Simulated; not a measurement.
**From PBEsol to G0W0: Te2Mo (layers cut from the bulk crystal)**

How far does one-shot GW move the PBEsol gap of Te2Mo (layers cut from the bulk crystal)?

Program: an electronic-structure code. Level of theory: PBEsol, then G0W0 on it, plane waves, PAW. Results are calculated unless marked as measured.

## Step 1: The structure

The cell holds 3 atoms: 2 Te and 1 Mo. Cell: a = 3.518 Å, b = 3.518 Å, c = 34.400 Å, α = 90.0°, β = 90.0°, γ = 120.0°. It derives from Te2Mo. Vacuum lies along c.

The start is a generated structure, not a measured one. At the settings of the band run the largest force is still 0.09 eV/Å. Spin-orbit coupling is left out unless a step names it. The Coulomb interaction is cut off across the vacuum.

The logs state that the PAW files were generated under PBE.

## Step 2: Relaxation

The structure is relaxed first.

This step: DFT, PBEsol-D3(BJ), plane waves, PAW; PAW set soft_1.

File input.yaml:

```yaml
crystal:
  lattice:
    - [3.5182, 0.0, 0.0]
    - [-1.7591, 3.0468505756, 0.0]
    - [0.0, 0.0, 34.4]
  atoms:
    - { symbol: Te, position: [0.33333333, 0.66666667, 0.4475989993] }
    - { symbol: Mo, position: [0.66666667, 0.33333333, 0.5] }
    - { symbol: Te, position: [0.33333333, 0.66666667, 0.5524010007] }
  periodic: [true, true, false]
kpoints:
  mp_grid: { grid: [9, 9, 1] }
hamiltonian:
  xc: pbesol
  dispersion: d3bj
  pseudopotentials: { kind: paw, paw: { folder: soft_1 }, xc_functional: pbe }
scf:
  occupations: { method: fermi_dirac, width: 0.02 }
relax:
  f_tol: 0.01
  max_steps: 100
  cell: {}
```

The run is started by

```bash
$ dft run input.yaml --threads 2 --pin off --max-ram 73728MiB --backend cuda --events-out ev --progress --plain --runs-dir out --devices 1 --max-vram 13GiB
```

Numbers of over 12 decimals in the logs are rounded to 6 here.

The log of the run:

```text
GPUs: using 1 of 1 available (devices: 1).
Engine: dft, x86_64-unknown-linux-gnu
Pseudopotentials: kind: paw
Pseudopotential: Te, paw, valence charge 16, recommended cutoff 420 eV (normal), soft_1/Te.paw
Pseudopotential: Mo, paw, valence charge 14, recommended cutoff 420 eV (normal), soft_1/Mo.paw
Functional definition: PBEsol
  exchange = pbesol_x
  correlation = pbesol_c
device memory: the entry about to start is reckoned to put 2.1 GiB on a device that reports 53.0 GiB free (of which the cap on the GPU budget leaves the run 13.0 GiB)
GPU FFT provider: cuFFT
GPU libraries: cuBLAS 13.8.2, cuFFT 12.4.0, cuSOLVER 12.3.4
Crystal: 3 atoms, lattice volume = 368.748 Å³
Basis set: ecut = 420 eV, 7177 PW (Γ), exchange–correlation on 48×48×480 points (8 copies of the dense FFT grid, shifted against one another)
Bands: 28, of which v1, the nominal top of the filled ones, is band 23 counted from 1 (22 counted from 0)
Symmetry: 12 space group operations
Space group: P-6m2 (ITA 187), of the structure as read, at distance tolerance 7.2e-5 Å
k-points: 12 of 81 (time reversal used)
Non-local potential: Te, projectors of the file, l = 0: 2, l = 1: 2, l = 2: 2, l = 3: 1
Non-local potential: Mo, projectors of the file, l = 0: 3, l = 1: 2, l = 2: 2, l = 3: 1
PAW form: soft (Blöchl's): semilocal exchange-correlation on the pseudo side does not see the compensation charge
PAW frozen core: Te, regenerated for the run's functional, and the local potential with it (the file was generated under x = pbe(κ = 0.804, μ = 0.219515), c = pbe(β = 0.066725))
PAW frozen core: Mo, regenerated for the run's functional, and the local potential with it (the file was generated under x = pbe(κ = 0.804, μ = 0.219515), c = pbe(β = 0.066725))
PAW one-centre angular grid: Te, 590 points (default); XC on 64 Gauss nodes
PAW one-centre angular grid: Mo, 590 points (default); XC on 64 Gauss nodes
Initial density: superposition of atomic densities (neutral atoms: chi_scale 0, normalization atom)
Initial wavefunctions: pseudopotential atomic-orbital guess
GPU buffer pool allocated for 138240 grid points (all kernels)
GPU transforms: local potential and band sums: pruned to the plane-wave sphere, on 24×24×240
Functional: x = pbesol(κ = 0.804, μ = 0.123457), c = pbesol(β = 0.046)
SCF iter   1: F=—  HF=-18703.265862 eV  |F-HF|=—  |Δ(HF+E_count)|=         —  Δρ=2.30e-2  dr2=2.67e0  ethr=3.10e-3  ⟨swp⟩=20.9  Hψ=2888  notcnv=0
preconditioner: auto → Resta (q_TF=auto, 1.929 Å⁻¹)  ε∞=2.1  [insulator: Δε(μ)=1.183 eV  Ē_g=7.710 eV  σ=0.020 eV  W_gap=1.00  n_scr=20 (ndim 8)  ℏωp=8.2 eV  f_vac=0.767  D(μ)=0.00/eV (n_scr^D=0)  ε∞_Penn≈2.1  vacuum switching on, ρ_ref=4.3e-3 e/Å³]
SCF iter   2: F=—  HF=-18702.839024 eV  |F-HF|=—  |Δ(HF+E_count)|=   4.27e-1  Δρ=1.42e-2  dr2=2.68e0  ethr=3.10e-3  ⟨swp⟩=4.0  Hψ=895  notcnv=0  defer=12
SCF iter   3: F=—  HF=-18702.614432 eV  |F-HF|=—  |Δ(HF+E_count)|=   2.25e-1  Δρ=9.77e-3  dr2=7.00e-1  ethr=3.10e-3  ⟨swp⟩=4.0  Hψ=687  notcnv=0
SCF iter   4: F=—  HF=-18702.528913 eV  |F-HF|=—  |Δ(HF+E_count)|=   8.55e-2  Δρ=4.51e-3  dr2=1.12e-1  ethr=1.52e-3  ⟨swp⟩=2.5  Hψ=573  notcnv=0  defer=8
SCF iter   5: F=—  HF=-18702.513925 eV  |F-HF|=—  |Δ(HF+E_count)|=   1.50e-2  Δρ=6.25e-4  dr2=1.34e-3  ethr=2.44e-4  ⟨swp⟩=3.2  Hψ=561  notcnv=0  defer=12
SCF iter   6: F=—  HF=-18702.514087 eV  |F-HF|=—  |Δ(HF+E_count)|=   1.62e-4  Δρ=1.63e-4  dr2=6.36e-5  ethr=2.92e-6  ⟨swp⟩=3.9  Hψ=832  notcnv=0  defer=12
SCF iter   7: F=—  HF=-18702.514225 eV  |F-HF|=—  |Δ(HF+E_count)|=   1.38e-4  Δρ=9.56e-5  dr2=4.27e-5  ethr=1.38e-7  ⟨swp⟩=3.1  Hψ=707  notcnv=0  defer=12
SCF iter   8: F=—  HF=-18702.514216 eV  |F-HF|=—  |Δ(HF+E_count)|=   9.11e-6  Δρ=1.67e-5  dr2=1.39e-6  ethr=9.29e-8  ⟨swp⟩=3.7  Hψ=666  notcnv=0  defer=12
SCF iter   9: F=—  HF=-18702.514216 eV  |F-HF|=—  |Δ(HF+E_count)|=   1.50e-7  Δρ=6.45e-6  dr2=1.46e-7  ethr=3.03e-9  ⟨swp⟩=3.5  Hψ=724  notcnv=0  defer=12
SCF iter  10: F=-18702.514216 eV  HF=-18702.514216 eV  |F-HF|=7.68e-9  |Δ(HF+E_count)|=   2.67e-8  Δρ=4.91e-7  dr2=1.40e-9  ethr=2.17e-10  ⟨swp⟩=7.0  Hψ=1485  notcnv=0
SCF 1 converged in 10 iterations: F = -18702.514216 eV  dr2 = 1.40e-9
  greatest PAW one-centre occupation: 0.998 electrons in one spin orbital (limit 2), on the Mo atom at site 1 (counted from 0), in its partial waves of l = 0
relax step   1: F+E_penalty+E_count = -18702.51421614 eV  Δ(F+E_penalty+E_count) = +0.000e0 eV  max|allowed force component| = 2.175e-1 eV/Å  Δτ_max = 0.0000 Å  P = -2.715 N/m  Ω = 368.748 Å³  fix = [c, alpha, beta]  reactions: c -0.000 N/m  (10 SCF iters, dr2 threshold 1.00e-7 eV, accepted)
[...]
relax step   2: F+E_penalty+E_count = -18702.53367817 eV  Δ(F+E_penalty+E_count) = -1.946e-2 eV  max|allowed force component| = 5.028e-1 eV/Å  Δτ_max = 0.0151 Å  P = +1.539 N/m  Ω = 350.782 Å³  energy of the carried Pulay correction = +8.259e-4 eV  fix = [c, alpha, beta]  reactions: c +0.000 N/m  (8 SCF iters, dr2 threshold 3.00e-7 eV, accepted)
[...]
relax step   3: F+E_penalty+E_count = -18702.54769899 eV  Δ(F+E_penalty+E_count) = -1.402e-2 eV  max|allowed force component| = 1.782e-1 eV/Å  Δτ_max = 0.0464 Å  P = +0.110 N/m  Ω = 350.511 Å³  energy of the carried Pulay correction = +8.389e-4 eV  fix = [c, alpha, beta]  reactions: c +0.000 N/m  (6 SCF iters, dr2 threshold 3.00e-7 eV, accepted)
[...]
relax step   4: F+E_penalty+E_count = -18702.55101819 eV  Δ(F+E_penalty+E_count) = -3.319e-3 eV  max|allowed force component| = 7.945e-3 eV/Å  Δτ_max = 0.0190 Å  P = -0.126 N/m  Ω = 354.106 Å³  energy of the carried Pulay correction = +6.678e-4 eV  fix = [c, alpha, beta]  reactions: c -0.000 N/m  (6 SCF iters, dr2 threshold 3.00e-7 eV, accepted)
[...]
relax step   5: F+E_penalty+E_count = -18702.55111952 eV  Δ(F+E_penalty+E_count) = -1.013e-4 eV  max|allowed force component| = 9.945e-4 eV/Å  Δτ_max = 0.0007 Å  P = +0.004 N/m  Ω = 353.434 Å³  energy of the carried Pulay correction = +6.996e-4 eV  fix = [c, alpha, beta]  reactions: c +0.000 N/m  (5 SCF iters, dr2 threshold 2.14e-8 eV, accepted)
[...]
relax step   6: F+E_penalty+E_count = -18702.55043749 eV  Δ(F+E_penalty+E_count) = +6.820e-4 eV  max|allowed force component| = 1.181e-3 eV/Å  Δτ_max = 0.0000 Å  P = +0.003 N/m  Ω = 353.434 Å³  fix = [c, alpha, beta]  reactions: c +0.000 N/m  stress off target by 2.96e-3 N/m on what of the cell is left free  SCF on the basis re-selected at this cell (its energy is not comparable with the rows above)  (7 SCF iters)
basis re-selected at this cell: Δ(F+E_penalty+E_count) = +6.820e-4 eV, ΔP = -0.001 N/m vs the last step (what re-selecting the basis moved, of the pressure what is left beyond the Pulay correction that the steps carried, after the strain that the cell walked since its last selection, with what the two solves' SCF thresholds leave and, on support functions, any second-order correction that the steps lacked; it is no m [...]
SCF converged after 7 iterations
Free energy (F): -18702.550437 eV
Harris-Foulkes:  -18702.550437 eV  (|F-HF|=4.00e-11)
Internal energy: -18702.550437 eV  (E = F + TS)
E sigma→0 (E₀):  -18702.550437 eV
Fermi energy:    -4.250232 eV
--- Per-component energies (eV) ---
  E_band       = -1361.361486
  E_kinetic    = 770.944373
  E_local      = -129814.876851  (includes V_loc(G=0)·N_el)
  E_nonlocal   = 289.547654
  E_hartree    = 64387.069775
  E_xc         = -419.218948
  E_vxc        = -424.322939  (∫ρ·V_xc dr)
  E_paw        = -12343.717953  (= ΣΔE_a)
  E_vpaw       = -956.793433  (= ΣTr[D̂ρ^β])
  E_aug_tail   = 0.000223  (compensation charges beyond the density's cutoff)
  E_ewald      = 58427.821357
  E_disp       = -1.078989  (pairwise vdW)
  E_core_change = 0.958922  (= ΣΔE_core)
  E_smearing   = -0.000000  (= −TS)
  E_closure    = -0.000000  (closes the sum)
  Σ components = -18702.550437   (vs F -18702.550437, Δ=0.00e0)
--- Forces (eV/Å), atoms counted from 1 ---
  atom   1  Te     0.00000000     0.00000000    -0.00118104
  atom   2  Mo     0.00000000    -0.00000000     0.00000000
  atom   3  Te     0.00000000     0.00000000     0.00118104
  max |Σ_I F_I| component: 2.31e-18 eV/Å
--- 2D stress c σ (N/m, compression-positive) ---
        0.002962      -0.000000       0.000000
        0.000000       0.002962       0.000000
        0.000000       0.000000       0.000000
  P = ½ c Tr σ = 0.0030 N/m
--- Band table (eV; the first three rows and the last of 12) ---
  k-point 0: bands = [... 19 lower, -6.4580, -5.6444, -5.6444, -5.5889, -1.4505 (-1.4505°), -1.4505 (-1.4505°), -1.1551, -1.1551, ... 1 higher]
  k-point 1: bands = [... 19 lower, -6.3008, -5.8780, -5.6043, -5.5802, -2.1542, -2.1455, -1.5538 (-1.5538°), -1.3252, ... 1 higher]
  k-point 2: bands = [... 19 lower, -6.3830, -5.9873, -5.8788, -5.7265, -3.2605, -2.5781, -2.3175, -1.1211, ... 1 higher]
  k-point 11: bands = [... 19 lower, -8.0610, -7.8255, -6.7347, -4.8850, -3.5637, -3.1088, -2.1087, -0.4666, ... 1 higher]
  ° read free of the cell's end (the report's vacuum.weakly_bound_levels)
--- Relaxed structure (5 steps of the walk, 5 accepted, 1 SCFs on fresh bases) ---
  F+E_penalty+E_count = -18702.55043749 eV   max|allowed force component| = 1.181e-3 eV/Å   (the final SCF, on the basis selected at the relaxed cell)
  cell:  # Å, volume = 353.4337 Å³
    - [3.444367, -8.197084335012131e-18, 0.0]
    - [-1.722184, 2.982910, 0.0]
    - [0.0, 0.0, 34.4]
  atoms:
    - { symbol: Te, position: [0.333333, 0.666667, 0.447221] }
    - { symbol: Mo, position: [0.666667, 0.333333, 0.5] }
    - { symbol: Te, position: [0.333333, 0.666667, 0.552779] }
```

Run time: 7.5 s. Hardware: 1 × NVIDIA H100 80GB HBM3 (shared by 6 runs) with 2 threads of AMD EPYC 7R13 (Zen 3), shared host; peak memory 1 GiB.

The steps of the relaxation:

```csv
step,energy less that of the first step (eV),largest force component (eV/Å),volume (Å³)
1,0.0000,0.2175,368.75
2,-0.0195,0.5028,350.78
3,-0.0335,0.1782,350.51
4,-0.0368,0.0079,354.11
5,-0.0369,0.0010,353.43
6*,-0.0362,0.0012,353.43
```

Relaxation steps marked * repeat the geometry before them on a plane-wave basis chosen anew for their cell, so energy and pressure can jump there.

Forces are held to the 12 operations that the run works with; a distortion that breaks them can't arise in this run.

```csv
cell as run,before,after,change
a (Å),3.518,3.444,-2.1 %
b (Å),3.518,3.444,-2.1 %
```

The atoms that moved most (Å, along periodic axes as changes of fractional coordinates times the final cell, across vacuum about the mean position):

```csv
atom,dx,dy,dz,length
Te1,0.000,0.000,-0.013,0.013
Te3,0.000,0.000,0.013,0.013
```

The relaxed structure:

```xyz
3
Lattice="3.4444 0.0000 0.0000 -1.7222 2.9829 0.0000 0.0000 0.0000 34.4000" Properties=species:S:1:pos:R:3
Te    0.0000    1.9886   15.3844
Mo    1.7222    0.9943   17.2000
Te    0.0000    1.9886   19.0156
```

The program's warnings for this run: band table not solved further.

## Step 3: Bands along the symmetry lines

Levels along a band path and on the mesh show where this functional puts the band edges.

This step: DFT, PBEsol, plane waves, PAW; PAW set soft_1.

The cell differs from the one that the last finished run ended in (c 34.400 → 30.500 Å).

File input.yaml:

```yaml
crystal:
  lattice:
    - [3.4443672281, 0.0, 0.0]
    - [-1.722183614, 2.9829095195, 0.0]
    - [0.0, 0.0, 30.5]
  atoms:
    - { symbol: Te, position: [0.3333333333, 0.6666666667, 0.4404721639] }
    - { symbol: Mo, position: [0.6666666667, 0.3333333333, 0.5] }
    - { symbol: Te, position: [0.3333333333, 0.6666666667, 0.5595278361] }
  periodic: [true, true, false]
kpoints:
  mp_grid: { grid: [6, 6, 1] }
  band_path:
    path:
      - [0, 0, 0]
      - [0.5, 0, 0]
      - [0.3333333333333, 0.3333333333333, 0]
      - [0, 0, 0]
    npoints: 10
hamiltonian:
  xc: pbesol
  pseudopotentials: { kind: paw, paw: { folder: soft_1 }, xc_functional: pbe }
scf:
  occupations: { method: fermi_dirac, width: 0.02 }
  n_extra_bands: 5
output:
  eigenvalues: true
  forces: true
  stress: true
  write_density: true
  write_potential: true
  elf: true
  volumetric_format: npy
```

The log of the run:

```text
[...]
GPUs: using 1 of 1 available (devices: 1).
[...]
GPU FFT provider: cuFFT
GPU libraries: cuBLAS 13.8.2, cuFFT 12.4.0, cuSOLVER 12.3.4
Crystal: 3 atoms, lattice volume = 313.364 Å³
Basis set: ecut = 420 eV, 6089 PW (Γ), exchange–correlation on 48×48×432 points (8 copies of the dense FFT grid, shifted against one another)
Bands: 28, of which v1, the nominal top of the filled ones, is band 23 counted from 1 (22 counted from 0)
Symmetry: 12 space group operations
[...]
k-points: 7 of 36 (time reversal used)
[...]
GPU buffer pool allocated for 124416 grid points (all kernels)
[...]
SCF iter   1: F=—  HF=-18702.206898 eV  |F-HF|=—  |Δ(HF+E_count)|=         —  Δρ=2.38e-2  dr2=2.43e0  ethr=3.10e-3  ⟨swp⟩=18.9  Hψ=1651  notcnv=0
[...]
SCF iter   9: F=-18701.469926 eV  HF=-18701.469926 eV  |F-HF|=3.70e-9  |Δ(HF+E_count)|=   6.84e-8  Δρ=3.46e-6  dr2=2.60e-8  ethr=2.17e-10  ⟨swp⟩=30.0  Hψ=2469  notcnv=0
SCF 1 converged in 9 iterations: F = -18701.469926 eV  dr2 = 2.60e-8
[...]
NSCF: frozen V_eff on 31 k-points, pencils in batches of 32, up to order 124
SCF converged after 9 iterations
Free energy (F): -18701.469926 eV
[...]
Internal energy: -18701.469926 eV  (E = F + TS)
E sigma→0 (E₀):  -18701.469926 eV
Fermi energy:    -4.259738 eV
[...]
--- Forces (eV/Å), atoms counted from 1 ---
  atom   1  Te     0.00000000     0.00000000    -0.08874259
  atom   2  Mo    -0.00000000    -0.00000000     0.00000000
  atom   3  Te     0.00000000     0.00000000     0.08874259
  max |Σ_I F_I| component: 1.39e-17 eV/Å
--- 2D stress c σ (N/m, compression-positive) ---
        1.755582      -0.000000       0.000000
       -0.000000       1.755582       0.000000
        0.000000       0.000000       0.000000
  P = ½ c Tr σ = 1.7556 N/m
--- Band table (eV; the first three rows and the last of 7) ---
  k-point 0: bands = [... 19 lower, -6.4574, -5.6457, -5.6457, -5.5904, -1.4520 (-1.4520°), -1.4520 (-1.4520°), -1.1561, -1.1561, ... 1 higher]
  k-point 1: bands = [... 19 lower, -6.1190, -6.1153, -5.7208, -5.6159, -2.8111, -2.5078, -1.9311, -1.2181, ... 1 higher]
  k-point 2: bands = [... 19 lower, -6.8615, -6.4918, -5.9760, -5.3584, -3.4013, -2.9340, -2.1080, -1.0166, ... 1 higher]
  k-point 6: bands = [... 19 lower, -8.0628, -7.8258, -6.7358, -4.8843, -3.5648, -3.1101, -2.1081, -0.4678, ... 1 higher]
  ° read free of the cell's end (the report's vacuum.weakly_bound_levels)
```

The job ended after 7.8 s (1 × NVIDIA H100 80GB HBM3 (shared by 6 runs) with 2 threads; peak memory 1 GiB).

The column dr2 measures how far the density is from self-consistency, as an energy; F and HF (Harris–Foulkes) agree once it is small.

Numbers from this step:

* filled bands: 23
* gap: 1.209 eV
* valence top at: K
* conduction bottom at: k = (0.200, 0.200, 0.000)
* least direct gap: 1.319 eV
* cell height: 30.50 Å
* thickness between outer atoms: 3.631 Å
* ionisation potential (top face): 4.884 eV
* electron affinity (top face): 3.675 eV

Over mesh and path the gap is 1.209 eV, from k = (0.333, 0.333, 0.000) to k = (0.200, 0.200, 0.000). The least direct gap found is 1.319 eV, at k = (0.333, 0.333, 0.000). On the 6×6×1 mesh alone the same run gives 1.271 eV, so that mesh misses an edge of PBEsol: 1.271 − 1.209 = +0.062 eV.

Electronic bands along the path, in eV, zero at the top of the highest nominally filled band:

```csv
point,band 20,band 21,band 22,band 23,band 24,band 25,band 26,band 27
Γ,-1.57,-0.76,-0.76,-0.71,3.43,3.43,3.73,3.73
halfway,-1.63,-1.26,-0.92,-0.86,1.50,2.37,2.39,3.80
M,-2.29,-1.81,-0.83,-0.08,1.65,1.89,3.41,3.89
halfway,-2.80,-2.15,-1.76,-0.17,1.59,2.24,2.43,3.90
K,-3.18,-2.94,-1.85,0.00,1.32,1.77,2.78,4.42
halfway,-2.58,-1.52,-0.85,-0.53,1.27,2.00,2.08,3.61
Γ,-1.57,-0.76,-0.76,-0.71,3.43,3.43,3.73,3.73
```

Electrostatic potential energy in the ca plane at fractional y = 0.667, with atoms of Te within 0.2 Å of it. With pseudopotentials it is smooth inside the atoms' cores, unlike the true potential.

Ten even steps from '0' (-36 eV) to '9' (0 eV), each cell a mean:
```
99999999999999999998888756788889999999999999
99999999999999999999988755788999999999999999
99999999999999999987788766788778999999999999
99999999999999999741147888873114799999999999
99999999999999998503304888830430589999999999
99999999999999998229932799713992389999999999
99999999999999998308812799721880389999999999
99999999999999998610015888851001689999999999
99999999999999999875567877876557899999999999
```
Columns run along c (16.0 Å, from fractional 0.21 to 0.73 of the cell; values clipped at the 3rd and 97th percentile), rows up along a (3.4 Å). Atoms in or near the plane, at fractional coordinates: Te at (0.44, 0.33), Te at (0.56, 0.33).

ELF in the ca plane at fractional y = 0.667, with atoms of Te within 0.2 Å of it. It is the smooth field of the valence electrons, not physical close to the nuclei.

Ten even steps from '0' (0.00) to '9' (0.84), each cell a mean:
```
00000000000000001234442222224443210000000000
00000000000000000123332133123322100000000000
00000000000000124566664222246666542100000000
00000000000002478865556422465556887410000000
00000000000014799741135522553114899741000000
00000000000025899720014522541002799852000000
00000000000025899730024523542003799852000000
00000000000013689863346522564336898631000000
00000000000000247776665322366667764200000000
```
Columns run along c (16.0 Å, from fractional 0.21 to 0.73 of the cell), rows up along a (3.4 Å). Atoms in or near the plane, at fractional coordinates: Te at (0.44, 0.33), Te at (0.56, 0.33).

(Continued in part 2 of 2.)

[Paths, hosts, dates, memory and timing lines, banners, echoed tables and standing remarks are left out of the program output.]

[Logs are printed without paths, hosts, clocks, repeated set-up lines and the standing remarks that a program may print on its own settings, such as how far it seeks lower states.]

[Runs of the session that timed out or met a known fault of the program may be left out.]

[Cells called generated may have been cut or substituted from an entry of the Crystallography Open Database or the Materials Project.]

[Hosts, paths, dates, database ids (printed as entryN), source tags and the programs' standing remarks are cut or masked in the printed files.]
